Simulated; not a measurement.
# Quasiparticle gap of ZrSe2 (P-3m1)

Aim: the quasiparticle gap of ZrSe2 (P-3m1), starting from PBE.

Method: PBE, then G0W0 on it, plane waves, PAW.

**The experiments to reproduce.**

- Gap 1.2 eV: fundamental indirect gap, quoted from earlier experiment; bulk crystal (quoted in “Stress-Tuned Optical Transitions in Layered 1T-MX2 (M= Hf, Zr, Sn; X= S, Se) Crystals”, 2022, arxiv:2210.12074).

### 1. The structure

It takes space group P-3m1 (No. 164, trigonal). The conventional cell has a = 3.766 Å, b = 3.766 Å, c = 6.150 Å, α = 90.00°, β = 90.00°, γ = 120.00°. Zr has 6 Se at 2.69 Å nearest. Nearest to Se lie 3 Zr at 2.69 Å. Farther neighbours and most contacts between anions are not listed.

Geometry: measured lattice cell, ions relaxed with PBE; the structure entry is the Materials Project's. The runs that relaxed it are not among those shown.

### 2. The PBE band structure

Levels along a band path and on the mesh show where this functional puts the band edges.

This step: DFT, PBE, plane waves, PAW; PAW set soft_1.

Input file input.yaml:

```yaml
crystal:
  lattice:
    - [3.766, 0.0, 0.0]
    - [-1.883, 3.261452, 0.0]
    - [0.0, 0.0, 6.15]
  atoms:
    - { symbol: Zr, position: [0.0, 0.0, 0.0] }
    - { symbol: Se, position: [0.6666666667, 0.3333333333, 0.7419461872] }
    - { symbol: Se, position: [0.3333333333, 0.6666666667, 0.2580538128] }
kpoints:
  mp_grid: { grid: [12, 12, 4] }
  band_path:
    path:
      - [[0.0, 0.0, 0.0], [0.49999998, 3.0e-08, 0.0], [0.33333332, 0.33333337, 0.0], [0.0, 0.0, 0.0], [0.0, 0.0, 0.5], [0.49999998, 3.0e-08, 0.5], [0.33333332, 0.33333337, 0.5], [0.0, 0.0, 0.5]]
      - [[0.49999998, 3.0e-08, 0.5], [0.49999998, 3.0e-08, 0.0]]
      - [[0.33333332, 0.33333337, 0.5], [0.33333332, 0.33333337, 0.0]]
    npoints: 10
hamiltonian:
  xc: pbe
  pseudopotentials: { kind: paw, paw: { folder: soft_1 } }
scf:
  occupations: { method: fermi_dirac, width: 0.02 }
  n_extra_bands: 5
output:
  eigenvalues: true
  write_density: true
  write_potential: true
  elf: true
  volumetric_format: npy
```

Started as:

```sh
> dft run input.yaml --threads 3 --pin off --max-ram 92160MiB --backend cuda --events-out ev --progress --plain --runs-dir out --devices 1 --max-vram 13GiB
```

Numbers of over 12 decimals in the logs are rounded to 6 here.

What it wrote:

```text
scf.n_extra_bands = 5 over 22 filled bands (N_el = 44.0): the run solves 27 bands
GPUs: using 1 of 1 available (devices: 1).
Engine: dft, x86_64-unknown-linux-gnu
Pseudopotentials: kind: paw
Pseudopotential: Zr, paw, valence charge 12, recommended cutoff 420 eV (normal), soft_1/Zr.paw
Pseudopotential: Se, paw, valence charge 16, recommended cutoff 420 eV (normal), soft_1/Se.paw
Functional definition: PBE
  parameter kappa = 0.804
  parameter beta = 0.066725
  exchange = pbe_x(kappa = kappa, mu = beta*pi^2/3)
  correlation = pbe_c(beta = beta)
device memory: the entry about to start is reckoned to put 2.9 GiB on a device that reports 34.3 GiB free (of which the cap on the GPU budget leaves the run 13.0 GiB)
GPU FFT provider: cuFFT
GPU libraries: cuBLAS 13.8.2, cuFFT 12.4.0, cuSOLVER 12.3.4
Crystal: 3 atoms, lattice volume = 75.538 Å³
Basis set: ecut = 420 eV, 1473 PW (Γ)
Bands: 27, of which v1, the nominal top of the filled ones, is band 22 counted from 1 (21 counted from 0)
Symmetry: 12 space group operations
Space group: P-3m1 (ITA 164), of the structure as read, at distance tolerance 4.2e-5 Å
k-points: 69 of 576
Non-local potential: Zr, projectors of the file, l = 0: 3, l = 1: 2, l = 2: 2, l = 3: 1
Non-local potential: Se, projectors of the file, l = 0: 2, l = 1: 2, l = 2: 3, l = 3: 1
PAW form: soft (Blöchl's): semilocal exchange-correlation on the pseudo side does not see the compensation charge
PAW one-centre angular grid: Zr, 590 points (default); XC on 64 Gauss nodes
PAW one-centre angular grid: Se, 590 points (default); XC on 64 Gauss nodes
Initial density: superposition of atomic densities (chi_scale 0.1, normalization cell, long waves kept (reshape's long-wave potential 0.07 eV rms))
Initial wavefunctions: pseudopotential atomic-orbital guess
GPU buffer pool allocated for 32805 grid points (all kernels)
GPU transforms: local potential and band sums: pruned to the plane-wave sphere, on 25×25×45
Functional: x = pbe(κ = 0.804, μ = 0.219515), c = pbe(β = 0.066725)
SCF iter   1: F=—  HF=-15129.222826 eV  |F-HF|=—  |Δ(HF+E_count)|=         —  Δρ=8.57e-2  dr2=2.23e1  ethr=3.10e-3  ⟨swp⟩=6.1  Hψ=7774  notcnv=0
preconditioner: auto → LDOS  [metal: Δε(μ)=0.049 eV  Ē_g=7.000 eV  σ=0.020 eV  W_gap=0.47  n_scr=22 (ndim 8)  ℏωp=17.1 eV  f_vac=0.019  D(μ)=2.28/eV (n_scr^D=22)  β→1.0]
SCF iter   2: F=—  HF=-15126.657690 eV  |F-HF|=—  |Δ(HF+E_count)|=    2.57e0  Δρ=4.27e-2  dr2=2.97e0  ethr=3.10e-3  ⟨swp⟩=4.0  Hψ=4537  notcnv=0
preconditioner: auto → Resta (q_TF=auto, 2.493 Å⁻¹)  ε∞=5.2  [insulator: Δε(μ)=0.447 eV  Ē_g=8.299 eV  σ=0.020 eV  W_gap=1.00  n_scr=22 (ndim 8)  ℏωp=17.1 eV  f_vac=0.051  D(μ)=0.00/eV (n_scr^D=0)  ε∞_Penn≈5.2  β→0.5]
SCF iter   3: F=—  HF=-15126.110230 eV  |F-HF|=—  |Δ(HF+E_count)|=   5.47e-1  Δρ=1.36e-2  dr2=2.06e-1  ethr=3.10e-3  ⟨swp⟩=2.6  Hψ=3161  notcnv=0  defer=23
SCF iter   4: F=—  HF=-15126.081670 eV  |F-HF|=—  |Δ(HF+E_count)|=   2.86e-2  Δρ=3.41e-3  dr2=1.73e-2  ethr=4.68e-4  ⟨swp⟩=2.2  Hψ=2590  notcnv=0  defer=23
SCF iter   5: F=—  HF=-15126.081395 eV  |F-HF|=—  |Δ(HF+E_count)|=   2.74e-4  Δρ=1.12e-3  dr2=2.70e-3  ethr=3.93e-5  ⟨swp⟩=2.0  Hψ=2699  notcnv=0  defer=23
SCF iter   6: F=—  HF=-15126.081174 eV  |F-HF|=—  |Δ(HF+E_count)|=   2.21e-4  Δρ=4.27e-4  dr2=2.21e-4  ethr=6.13e-6  ⟨swp⟩=2.0  Hψ=3611  notcnv=0  defer=23
SCF iter   7: F=—  HF=-15126.081191 eV  |F-HF|=—  |Δ(HF+E_count)|=   1.69e-5  Δρ=1.48e-4  dr2=1.63e-5  ethr=5.03e-7  ⟨swp⟩=2.0  Hψ=3289  notcnv=0  defer=23
SCF iter   8: F=—  HF=-15126.081212 eV  |F-HF|=—  |Δ(HF+E_count)|=   2.06e-5  Δρ=3.24e-5  dr2=1.41e-6  ethr=3.70e-8  ⟨swp⟩=2.0  Hψ=2681  notcnv=0  defer=23
SCF iter   9: F=-15126.081213 eV  HF=-15126.081213 eV  |F-HF|=1.66e-7  |Δ(HF+E_count)|=   1.22e-6  Δρ=9.63e-6  dr2=9.30e-8  ethr=2.27e-10  ⟨swp⟩=3.8  Hψ=6571  notcnv=0
SCF 1 converged in 9 iterations: F = -15126.081213 eV  dr2 = 9.30e-8
  greatest PAW one-centre occupation: 1.000 electrons in one spin orbital (limit 2), on the Se atom at site 1 (counted from 0), in its partial waves of l = 2
device memory: the entry about to start is reckoned to put 2.5 GiB on a device that reports 34.2 GiB free (of which the cap on the GPU budget leaves the run 13.0 GiB)
NSCF: frozen V_eff on 93 k-points, pencils in batches of 32, up to order 120
SCF converged after 9 iterations
Free energy (F): -15126.081213 eV
Harris-Foulkes:  -15126.081213 eV  (|F-HF|=1.66e-7)
Internal energy: -15126.081198 eV  (E = F + TS)
E sigma→0 (E₀):  -15126.081206 eV
Entropy (-TS):   -0.000015 eV (-0.005 meV/atom)
Fermi energy:    8.936970 eV
--- Per-component energies (eV) ---
  E_band       = -895.319212
  E_kinetic    = 537.487845
  E_local      = -6182.247009  (includes V_loc(G=0)·N_el)
  E_nonlocal   = -636.085534
  E_hartree    = 3110.094337
  E_xc         = -326.050581
  E_vxc        = -364.988272  (∫ρ·V_xc dr)
  E_paw        = -7223.337732  (= ΣΔE_a)
  E_vpaw       = -469.675834  (= ΣTr[D̂ρ^β])
  E_aug_tail   = -0.000795  (compensation charges beyond the density's cutoff)
  E_ewald      = -4405.941730
  E_smearing   = -0.000015  (= −TS)
  E_closure    = 0.000000  (closes the sum)
  Σ components = -15126.081213   (vs F -15126.081213, Δ=0.00e0)
--- Band table (eV; the first three rows and the last of 69) ---
  k-point 0: bands = [... 18 lower, 6.1822, 8.7973, 8.7973, 8.8305, 9.8749, 9.8749, 10.2344, 12.9728, ... 1 higher]
  k-point 1: bands = [... 18 lower, 6.2116, 7.7224, 8.6916, 8.6916, 9.8594, 9.8594, 10.5700, 13.1942, ... 1 higher]
  k-point 2: bands = [... 18 lower, 6.2426, 6.5557, 8.5897, 8.5897, 9.8432, 9.8432, 10.6851, 13.4291, ... 1 higher]
  k-point 68: bands = [... 18 lower, 5.4583, 6.2992, 6.7425, 6.7425, 10.6630, 10.9274, 10.9274, 13.7342, ... 1 higher]
```

Wall time 8.3 s (1 × NVIDIA H100 80GB HBM3 (shared by 6 runs) with 3 threads of AMD EPYC 7R13 (Zen 3), shared host); peak memory 0.94 GiB.

In the SCF lines HF is the Harris–Foulkes energy and dr2 the Hartree energy of the density residual, in eV; the loop may stop once dr2 is under the threshold and the program's other checks hold. Hψ counts applications of the Hamiltonian.

Numbers from this step:

* filled bands: 22
* gap: 0.2121 eV
* valence top at: Γ
* conduction bottom at: L
* least direct gap: 1.044 eV

Over mesh and path the gap is 0.212 eV, from k = Γ to k = (0.500, 0.000, 0.500). The least direct gap found is 1.044 eV, at k = Γ.

The electronic bands at the labelled points (eV, zero at the top of the highest nominally filled band):

```csv
point,band 19,band 20,band 21,band 22,band 23,band 24,band 25,band 26
Γ,-2.65,-0.03,-0.03,0.00,1.04,1.04,1.40,4.14
halfway,-2.77,-2.44,-1.11,-0.77,0.77,2.09,2.20,4.25
M,-2.79,-2.48,-2.29,-1.39,0.43,2.57,2.95,4.74
halfway,-2.62,-2.50,-2.48,-1.89,1.31,2.53,2.72,4.14
K,-3.64,-2.40,-2.40,-1.80,1.78,2.58,2.58,4.00
halfway,-3.13,-2.39,-1.88,-0.83,1.19,1.94,2.57,3.62
Γ,-2.65,-0.03,-0.03,0.00,1.04,1.04,1.40,4.14
halfway,-2.62,-1.11,-0.14,-0.14,1.03,1.03,1.74,4.36
A,-2.59,-2.27,-0.24,-0.24,1.01,1.01,1.85,4.60
halfway,-2.48,-2.30,-1.14,-1.07,0.74,2.18,2.63,3.67
L,-2.69,-2.65,-1.01,-1.00,0.21,2.56,2.93,4.33
halfway,-2.69,-2.63,-1.97,-1.42,0.95,2.48,2.62,4.14
H,-3.37,-2.53,-2.09,-2.09,1.83,2.10,2.10,4.90
halfway,-2.54,-2.01,-1.90,-1.13,1.42,1.58,2.87,3.86
A,-2.59,-2.27,-0.24,-0.24,1.01,1.01,1.85,4.60
jump to L,-2.69,-2.65,-1.01,-1.00,0.21,2.56,2.93,4.33
halfway,-2.63,-2.60,-1.62,-1.18,0.37,2.56,2.94,4.64
M,-2.79,-2.48,-2.29,-1.39,0.43,2.57,2.95,4.74
jump to H,-3.37,-2.53,-2.09,-2.09,1.83,2.10,2.10,4.90
halfway,-3.66,-2.24,-2.24,-2.12,1.81,2.31,2.31,4.44
K,-3.64,-2.40,-2.40,-1.80,1.78,2.58,2.58,4.00
```

ELF in the ac plane at fractional y = 0.000, with atoms of Zr within 0.2 Å of it. It is the smooth field of the valence electrons, not physical close to the nuclei.

Ten even steps from '0' (0.01) to '9' (0.77), each cell a mean:
```
58962133212897
99942356422699
87423688753357
22136899985212
00157999997310
01268999998421
01257999987421
00146888875310
00023566653100
00001122211000
00000000000000
00000111110000
00013455542100
00135788875210
01257899987410
01268999997421
00258999997410
11136899986211
65324788863245
99832466532589
68962234312898
26972122213895
```
Columns run along a (3.8 Å), rows up along c (6.2 Å). Atoms in or near the plane, at fractional coordinates: Zr at (0.00, 0.00).

Electrostatic potential energy in the ac plane at fractional y = 0.000, with atoms of Zr within 0.2 Å of it. With pseudopotentials it is smooth inside the atoms' cores, unlike the true potential.

Ten even steps from '_' (-50 eV) to '@' (14 eV), each cell a mean:
```
____..++##%%@@@@@@%%##--____
__..--**%%@@@@@@@@%%%%++::..
--==**##%%@@@@@@@@@@%%##++==
####%%%%@@@@@@@@@@@@@@%%%%##
%%%%@@@@@@@@%%%%%%@@@@@@%%%%
@@@@@@@@@@@@%%%%%%@@@@@@@@@@
@@@@@@@@@@@@@@%%@@@@@@@@@@@@
@@@@@@@@@@@@@@@@@@@@@@@@@@@@
@@@@@@@@@@@@@@@@@@@@@@@@@@@@
@@@@@@@@@@@@@@@@@@@@@@@@@@@@
@@@@@@@@@@@@@@@@@@@@@@@@@@@@
@@@@@@@@@@@@@@@@@@@@@@@@@@@@
@@@@@@@@@@@@@@@@@@@@@@@@@@@@
@@@@@@@@@@@@@@@@@@@@@@@@@@@@
@@@@@@@@@@@@@@@@@@@@@@@@@@@@
@@@@@@@@@@@@%%%%%%@@@@@@@@@@
@@@@@@@@@@@@%%%%%%@@@@@@@@@@
##%%%%%%@@@@@@@@@@@@@@%%%%##
==++##%%%%@@@@@@@@@@%%##**++
..::==##%%@@@@@@@@%%%%**--..
____..++##%%@@@@@@%%##==..__
____..==##%%@@@@@@%%##--____
```
Columns run along a (3.8 Å; values clipped at the 3rd and 97th percentile), rows up along c (6.2 Å). Atoms in or near the plane, at fractional coordinates: Zr at (0.00, 0.00).

(Continued in part 2 of 3.)

[Paths, hosts, dates, memory and timing lines, banners, echoed tables and standing remarks are left out of the program output.]

[Logs are printed without paths, hosts, clocks, repeated set-up lines and the standing remarks that a program may print on its own settings, such as how far it seeks lower states.]

[Runs of the session that timed out or met a known fault of the program may be left out.]

[Cells called generated may have been cut or substituted from an entry of the Crystallography Open Database or the Materials Project.]

[Hosts, paths, dates, database ids (printed as entryN), source tags and the programs' standing remarks are cut or masked in the printed files.]

[Where an RPA ε∞ is given, it is that of the G0W0 mesh and is not shown converged in it. Names of k-points follow the symmetry that the program found, which can be lower than the space group named. Band edges on a path are those of the sampled points; other points can move an edge, and change direct to indirect where valleys lie close.]

[Hybrid gaps are those of their k-mesh and are not shown converged in it.]
